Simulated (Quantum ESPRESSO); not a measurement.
# Collinear magnetic orders of CuH2O2 (Spertiniite) with Quantum ESPRESSO

Does CuH2O2 (Spertiniite) prefer parallel or opposed moments, or none?

Program: Quantum ESPRESSO 7.5. Level of theory: PBE with U = 6 eV on Cu d (ortho-atomic projectors); plane waves with GBRV 1.5 PBE potentials, no spin-orbit coupling. Results are calculated unless marked as measured.

**1. The starting structure**

It takes space group Cmc2_1 (No. 36, orthorhombic). Conventional cell: a = 2.947 Å, b = 10.593 Å, c = 5.256 Å, α = 90.00°, β = 90.00°, γ = 90.00°. Cu has 5 O at 1.95 to 2.36 Å nearest. H has 1 O at 1.00 Å nearest. Nearest to H lie 1 O at 1.07 Å. Nearest to O lie 2 H at 1.00 to 1.92 Å and 2 Cu at 1.97 Å. Nearest to O lie 1 H at 1.07 Å and 3 Cu at 1.95 to 2.36 Å. Farther neighbours and most contacts between anions are not listed.

The cell comes from the Crystallography Open Database.

**2. Run 1, typed as ferro ++**

The signs are those of the starting moments on the seeded atoms, the atoms that are given a moment.

Contents of pw.in:

```
&CONTROL
  calculation = 'scf'
  prefix = 'pwscf'
  outdir = './tmp'
  pseudo_dir = './pseudo'
  disk_io = 'nowf'
/
&SYSTEM
  ibrav = 0
  celldm(1) = 8
  nat = 10
  ntyp = 3
  ecutwfc = 40
  ecutrho = 280
  nbnd = 47
  occupations = 'smearing'
  smearing = 'fd'
  degauss = 0.00367493
  nspin = 2
  starting_magnetization(1) = 0.0526
  starting_magnetization(2) = 0
  starting_magnetization(3) = 0
/
&ELECTRONS
  conv_thr = 2d-08
  electron_maxstep = 150
  mixing_beta = 0.3
/
ATOMIC_SPECIES
Cu     63.5460 cu_pbe_v1.2.uspp.F.UPF
H       1.0080 h_pbe_v1.4.uspp.F.UPF
O      15.9990 o_pbe_v1.2.uspp.F.UPF
CELL_PARAMETERS alat
   0.3480757413678   -1.2511168023850    0.0000000000000
   0.3480757413678    1.2511168023850    0.0000000000000
   0.0000000000000    0.0000000000000    1.2416445501854
ATOMIC_POSITIONS crystal
Cu      0.8180000000    0.1820000000    0.2500000000
Cu      0.1820000000    0.8180000000    0.7500000000
H       0.4942000000    0.5058000000    0.4118000000
H       0.5058000000    0.4942000000    0.9118000000
H       0.0999000000    0.9001000000    0.1914000000
H       0.9001000000    0.0999000000    0.6914000000
O       0.4417000000    0.5583000000    0.2534000000
O       0.5583000000    0.4417000000    0.7534000000
O       0.2006000000    0.7994000000    0.1967000000
O       0.7994000000    0.2006000000    0.6967000000
K_POINTS automatic
8 8 4 0 0 0
HUBBARD {ortho-atomic}
U Cu-3d 6.0000
```

On the command line:

```bash
$ OMP_NUM_THREADS=1 mpirun -n 4 pw.x -nk 4 -in pw.in > pw.out
```

Output:

```text
Program PWSCF v.7.5 starts

     Message from routine setup:
     using ibrav=0 with symmetry is DISCOURAGED, use correct ibrav instead

     K-points division:     npool     =       4
     Subspace diagonalization in iterative solution of the eigenvalue problem:

     G-vector sticks info
     --------------------
     sticks:   dense  smooth     PW     G-vecs:    dense   smooth      PW
     Sum        1239     715    253                43839    18841    3959

     Using Slab Decomposition

     bravais-lattice index     =            0
     lattice parameter (alat)  =       8.0000  a.u.
     unit-cell volume          =     553.6928 (a.u.)^3
     number of atoms/cell      =           10
     number of atomic types    =            3
     number of electrons       =        66.00
     number of Kohn-Sham states=           47
     kinetic-energy cutoff     =      40.0000  Ry
     charge density cutoff     =     280.0000  Ry
     scf convergence threshold =      2.0E-08
     mixing beta               =       0.3000
     number of iterations used =            8  plain     mixing
     Exchange-correlation= SLA  PW   PBE  PBE
                           (   1   4   3   4   0   0   0)
     Hubbard projectors: ortho-atomic
     Hubbard parameters of DFT+U (Dudarev formulation) in eV:
     U(Cu-3d) =  6.0000

     Internal variables: lda_plus_u =T, lda_plus_u_kind = 0

     Internal variables: orbital_resolved =F, hub_pot_fix =F, apply_U = F

     celldm(1)=   8.000000  celldm(2)=   0.000000  celldm(3)=   0.000000
     celldm(4)=   0.000000  celldm(5)=   0.000000  celldm(6)=   0.000000

     crystal axes: (cart. coord. in units of alat)
               a(1) = (   0.348076  -1.251117   0.000000 )
               a(2) = (   0.348076   1.251117   0.000000 )
               a(3) = (   0.000000   0.000000   1.241645 )

     reciprocal axes: (cart. coord. in units 2 pi/alat)
               b(1) = (  1.436469 -0.399643  0.000000 )
               b(2) = (  1.436469  0.399643 -0.000000 )
               b(3) = ( -0.000000  0.000000  0.805383 )

     PseudoPot. # 1 for Cu read from file:
     cu_pbe_v1.2.uspp.F.UPF
     Pseudo is Ultrasoft + core correction, Zval = 19.0
     Generated by new atomic code, or converted to UPF format
     Using radial grid of  867 points,  6 beta functions with:
                l(1) =   0
                l(2) =   0
                l(3) =   1
                l(4) =   1
                l(5) =   2
                l(6) =   2
     Q(r) pseudized with  8 coefficients,  rinner =    1.150   1.150   1.150
                                                       1.150   1.150

     PseudoPot. # 2 for H  read from file:
     h_pbe_v1.4.uspp.F.UPF
     Pseudo is Ultrasoft, Zval =  1.0
     Generated by new atomic code, or converted to UPF format
     Using radial grid of  615 points,  2 beta functions with:
                l(1) =   0
                l(2) =   0
     Q(r) pseudized with  8 coefficients,  rinner =    0.700

     PseudoPot. # 3 for O  read from file:
     o_pbe_v1.2.uspp.F.UPF
     Pseudo is Ultrasoft + core correction, Zval =  6.0
     Generated by new atomic code, or converted to UPF format
     Using radial grid of  737 points,  5 beta functions with:
                l(1) =   0
                l(2) =   0
                l(3) =   1
                l(4) =   1
                l(5) =   2
     Q(r) pseudized with  8 coefficients,  rinner =    0.900   0.900   0.900
                                                       0.900   0.900

     atomic species   valence    mass     pseudopotential
     Cu               19.00    63.54600     Cu( 1.00)
     H                 1.00     1.00800     H ( 1.00)
     O                 6.00    15.99900     O ( 1.00)

     Starting magnetic structure
     atomic species   magnetization
     Cu              0.053
     H               0.000
     O               0.000

      4 Sym. Ops. (no inversion) found ( 2 have fractional translation)

   Cartesian axes

     site n.     atom                  positions (alat units)
         1        Cu     tau(   1) = (   0.3480757  -0.7957103   0.3104111  )
         2        Cu     tau(   2) = (   0.3480757   0.7957103   0.9312334  )
         3        H      tau(   3) = (   0.3480757   0.0145130   0.5113092  )
         4        H      tau(   4) = (   0.3480757  -0.0145130   1.1321315  )
         5        H      tau(   5) = (   0.3480757   1.0011437   0.2376508  )
         6        H      tau(   6) = (   0.3480757  -1.0011437   0.8584730  )
         7        O      tau(   7) = (   0.3480757   0.1458802   0.3146327  )
         8        O      tau(   8) = (   0.3480757  -0.1458802   0.9354550  )
         9        O      tau(   9) = (   0.3480757   0.7491687   0.2442315  )
        10        O      tau(  10) = (   0.3480757  -0.7491687   0.8650538  )

     number of k points=    63  Fermi-Dirac smearing, width (Ry)=  0.0037
                       cart. coord. in units 2pi/alat
        k(    1) = (   0.0000000   0.0000000   0.0000000), wk =   0.0039062
        k(    2) = (   0.0000000   0.0000000   0.2013459), wk =   0.0078125
        k(    3) = (   0.0000000   0.0000000  -0.4026917), wk =   0.0039062
        k(    4) = (   0.1795586   0.0499554   0.0000000), wk =   0.0156250
        k(    5) = (   0.1795586   0.0499554   0.2013459), wk =   0.0312500
        [... 58 further k-points ...]

     Dense  grid:    43839 G-vectors     FFT dimensions: (  60,  60,  54)

     Smooth grid:    18841 G-vectors     FFT dimensions: (  45,  45,  40)

     Check: negative core charge=   -0.000003
     Generating pointlists ...
     new r_m :   0.1899 (alat units)  1.5188 (a.u.) for type    1
     new r_m :   0.0976 (alat units)  0.7805 (a.u.) for type    2
     new r_m :   0.0976 (alat units)  0.7805 (a.u.) for type    3

     Initial potential from superposition of free atoms

     starting charge      64.0000, renormalised to      66.0000

     STARTING HUBBARD OCCUPATIONS:

     =================== HUBBARD OCCUPATIONS ===================
     ------------------------ ATOM    1 ------------------------
     Tr[ns(  1)] (up, down, total) =   5.00000  3.00000  8.00000
     Atomic magnetic moment for atom   1 =   2.00000
     [... lines left out ...]
     ------------------------ ATOM    2 ------------------------
     Tr[ns(  2)] (up, down, total) =   5.00000  3.00000  8.00000
     Atomic magnetic moment for atom   2 =   2.00000
     [... lines left out ...]
     Number of occupied Hubbard levels =   16.0000

     Atomic wfc used for Hubbard projectors are orthogonalized

     Starting wfcs are   46 randomized atomic wfcs +    1 random wfcs

     Self-consistent Calculation

     iteration #  1     ecut=    40.00 Ry     beta= 0.30
     Davidson diagonalization with overlap
     ethr =  1.00E-02,  avg # of iterations =  5.9

     =================== HUBBARD OCCUPATIONS ===================
     ------------------------ ATOM    1 ------------------------
     Tr[ns(  1)] (up, down, total) =   4.91061  4.07827  8.98888
     Atomic magnetic moment for atom   1 =   0.83233
     [... lines left out ...]
     ------------------------ ATOM    2 ------------------------
     Tr[ns(  2)] (up, down, total) =   4.91061  4.07827  8.98888
     Atomic magnetic moment for atom   2 =   0.83233
     [... lines left out ...]
     Number of occupied Hubbard levels =   17.9778

     total energy              =    -940.97089521 Ry
     estimated scf accuracy    <       1.15123744 Ry

     total magnetization       =     2.00 Bohr mag/cell
     absolute magnetization    =     2.23 Bohr mag/cell

     iteration #  2     ecut=    40.00 Ry     beta= 0.30
     Davidson diagonalization with overlap
     ethr =  1.74E-03,  avg # of iterations =  2.1

     total energy              =    -941.18310711 Ry
     estimated scf accuracy    <       0.12051824 Ry

     total magnetization       =     2.00 Bohr mag/cell
     absolute magnetization    =     2.09 Bohr mag/cell

     iteration #  3     ecut=    40.00 Ry     beta= 0.30
     Davidson diagonalization with overlap
     ethr =  1.83E-04,  avg # of iterations =  3.3

     total energy              =    -941.18952015 Ry
     estimated scf accuracy    <       0.04727626 Ry

     total magnetization       =     2.00 Bohr mag/cell
     absolute magnetization    =     2.10 Bohr mag/cell

     [... further iterations left out ...]

     iteration # 11     ecut=    40.00 Ry     beta= 0.30
     Davidson diagonalization with overlap
     ethr =  1.25E-09,  avg # of iterations =  2.8

     total energy              =    -941.19287461 Ry
     estimated scf accuracy    <       0.00000028 Ry

     total magnetization       =     2.00 Bohr mag/cell
     absolute magnetization    =     2.15 Bohr mag/cell

     iteration # 12     ecut=    40.00 Ry     beta= 0.30
     Davidson diagonalization with overlap
     ethr =  4.21E-10,  avg # of iterations =  2.2

     total energy              =    -941.19287480 Ry
     estimated scf accuracy    <       0.00000015 Ry

     total magnetization       =     2.00 Bohr mag/cell
     absolute magnetization    =     2.15 Bohr mag/cell

     iteration # 13     ecut=    40.00 Ry     beta= 0.30
     Davidson diagonalization with overlap
     ethr =  2.29E-10,  avg # of iterations =  2.3

     total energy              =    -941.19287496 Ry
     estimated scf accuracy    <       0.00000004 Ry

     total magnetization       =     2.00 Bohr mag/cell
     absolute magnetization    =     2.15 Bohr mag/cell

     iteration # 14     ecut=    40.00 Ry     beta= 0.30
     Davidson diagonalization with overlap
     ethr =  5.63E-11,  avg # of iterations =  1.2

     Magnetic moment per site  (integrated on atomic sphere of radius R)
     atom   1 (R=0.190)  charge= 16.3927  magn=  0.7517
     atom   2 (R=0.190)  charge= 16.3927  magn=  0.7517
     atom   3 (R=0.098)  charge=  0.3968  magn= -0.0002
     atom   4 (R=0.098)  charge=  0.3968  magn= -0.0002
     atom   5 (R=0.098)  charge=  0.3449  magn=  0.0037
     atom   6 (R=0.098)  charge=  0.3449  magn=  0.0037
     atom   7 (R=0.098)  charge=  2.0737  magn=  0.0567
     atom   8 (R=0.098)  charge=  2.0737  magn=  0.0567
     atom   9 (R=0.098)  charge=  2.0629  magn=  0.0531
     atom  10 (R=0.098)  charge=  2.0629  magn=  0.0531

     End of self-consistent calculation

     =================== HUBBARD OCCUPATIONS ===================
     ------------------------ ATOM    1 ------------------------
     Tr[ns(  1)] (up, down, total) =   4.95292  4.21183  9.16475
     Atomic magnetic moment for atom   1 =   0.74109
     [... lines left out ...]
     ------------------------ ATOM    2 ------------------------
     Tr[ns(  2)] (up, down, total) =   4.95292  4.21183  9.16475
     Atomic magnetic moment for atom   2 =   0.74109
     [... lines left out ...]
     Number of occupied Hubbard levels =   18.3295

     Number of k-points >= 100: set verbosity='high' to print the bands.

     the Fermi energy is     6.6983 ev

!    total energy              =    -941.19287503 Ry
     estimated scf accuracy    <          9.6E-09 Ry
     smearing contrib. (-TS)   =      -0.00000000 Ry
     internal energy E=F+TS    =    -941.19287503 Ry

     The total energy is F=E-TS. E is the sum of the following terms:
     one-electron contribution =    -838.10681518 Ry
     hartree contribution      =     446.76231540 Ry
     xc contribution           =    -109.60725947 Ry
     ewald contribution        =    -440.37103455 Ry
     Hubbard energy            =       0.12991878 Ry

     total magnetization       =     2.00 Bohr mag/cell
     absolute magnetization    =     2.15 Bohr mag/cell

     convergence has been achieved in  14 iterations

=------------------------------------------------------------------------------=
   JOB DONE.
=------------------------------------------------------------------------------=
```

Run time: 1.8 min. Hardware: 4 MPI ranks of Arm Neoverse V2, shared host; peak memory 0.81 GiB; 7.3 min of CPU time.

Spin moment in the atom's sphere by atom:

```
atom  spin moment in the atom's sphere (μB)
 Cu1                                  0.752
 Cu2                                  0.752
  H3                                  0.000
  H4                                  0.000
  H5                                  0.004
  H6                                  0.004
  O7                                  0.057
  O8                                  0.057
  O9                                  0.053
 O10                                  0.053
```

Read from the output:

* smearing term TS: 4.69e-9 eV
* magnetization: 2 μB
* absolute magnetization: 2.148 μB
* final state: ferromagnetic

Spin density in the bc plane of the conventional cell at fractional x = 0.000, with atoms of Cu and H and O within 0.2 Å of it.

Values in units of 1e-1 e/Å³, 8 rows by 16 columns, each cell a mean:
```
 0.0  0.0  0.0  0.0  0.0  0.0  0.1  0.0  0.0  0.0  0.0  0.0  0.0  0.0  0.0  0.0
 0.0  0.0  0.0  0.5  0.1  0.0  1.1  0.7  0.1  0.0  0.0  0.0  2.4  9.1 -0.1  0.0
 0.0  0.1  0.1  0.9  0.1  0.0  0.3  0.3  0.0  0.0  0.0  0.0  0.9  2.6 -0.1  0.0
 0.0  0.0  0.0  0.0  0.0  0.0  0.0  0.0  0.0  0.0  0.0  0.0  0.0 -0.1  0.0  0.0
 0.0  0.0 -0.1 -0.1  0.0  0.0  0.0  0.0  0.0  0.1  0.0  0.0  0.0  0.0  0.0  0.0
 0.0  0.0  5.5  6.1  0.0  0.0  0.0  0.0  0.4  1.4  0.1  0.0  0.4  0.1  0.0  0.0
 0.0  0.0  1.3  2.1  0.0  0.0  0.0  0.0  0.2  0.4  0.0  0.0  0.9  0.2  0.1  0.0
 0.0  0.0 -0.1 -0.1  0.0  0.0  0.0  0.0  0.0  0.0  0.0  0.0  0.0  0.0  0.0  0.0
```
Columns run along b (10.6 Å), rows up along c (5.3 Å), edges of the conventional cell, whose origin can differ from the input's. Atoms in or near the plane, at fractional coordinates: Cu at (0.18, 0.25), Cu at (0.82, 0.75), H at (0.51, 0.41), H at (0.49, 0.91), H at (0.90, 0.19), H at (0.10, 0.69), O at (0.56, 0.25), O at (0.44, 0.75), O at (0.80, 0.20), O at (0.20, 0.70).

Valence density in the bc plane of the conventional cell at fractional x = 0.000, with atoms of Cu and H and O within 0.2 Å of it. It is the smooth field of the valence electrons, not physical close to the nuclei.

Ten steps, logarithmic in the rise over the least value, from '0' (0 e/Å³) to '9' (58 e/Å³), each cell a mean:
```
000000000000012100000000000000
000000100001233200000002331000
000012320002454200000015873000
001234531002454200000026994100
001234541001343100000014652000
000113320000111000000001210000
000001100000000000000000000000
000000000000001210000000000000
000023310000001332100001100000
000268730000001344310013321000
000279840000001355310024542100
000146520000000233200024542200
000012100000000111000013321000
000000000000000000000001100000
```
Columns run along b (10.6 Å), rows up along c (5.3 Å), edges of the conventional cell, whose origin can differ from the input's. Atoms in or near the plane, at fractional coordinates: Cu at (0.18, 0.25), Cu at (0.82, 0.75), H at (0.51, 0.41), H at (0.49, 0.91), H at (0.90, 0.19), H at (0.10, 0.69), O at (0.56, 0.25), O at (0.44, 0.75), O at (0.80, 0.20), O at (0.20, 0.70).

(Continued in part 2 of 2.)

[Logs and program files are shortened in this print: banners, set-up blocks, solver, clock and traceback lines can be left out without a mark of their own.]

[Logs are printed without paths, hosts, clocks, repeated set-up lines and the standing remarks that a program may print on its own settings, such as how far it seeks lower states.]

[Hosts, paths, dates, database ids (printed as entryN), source tags and the programs' standing remarks are cut or masked in the printed files.]

[Where a cell is said to come from a database of computed structures, the database is the Materials Project.]
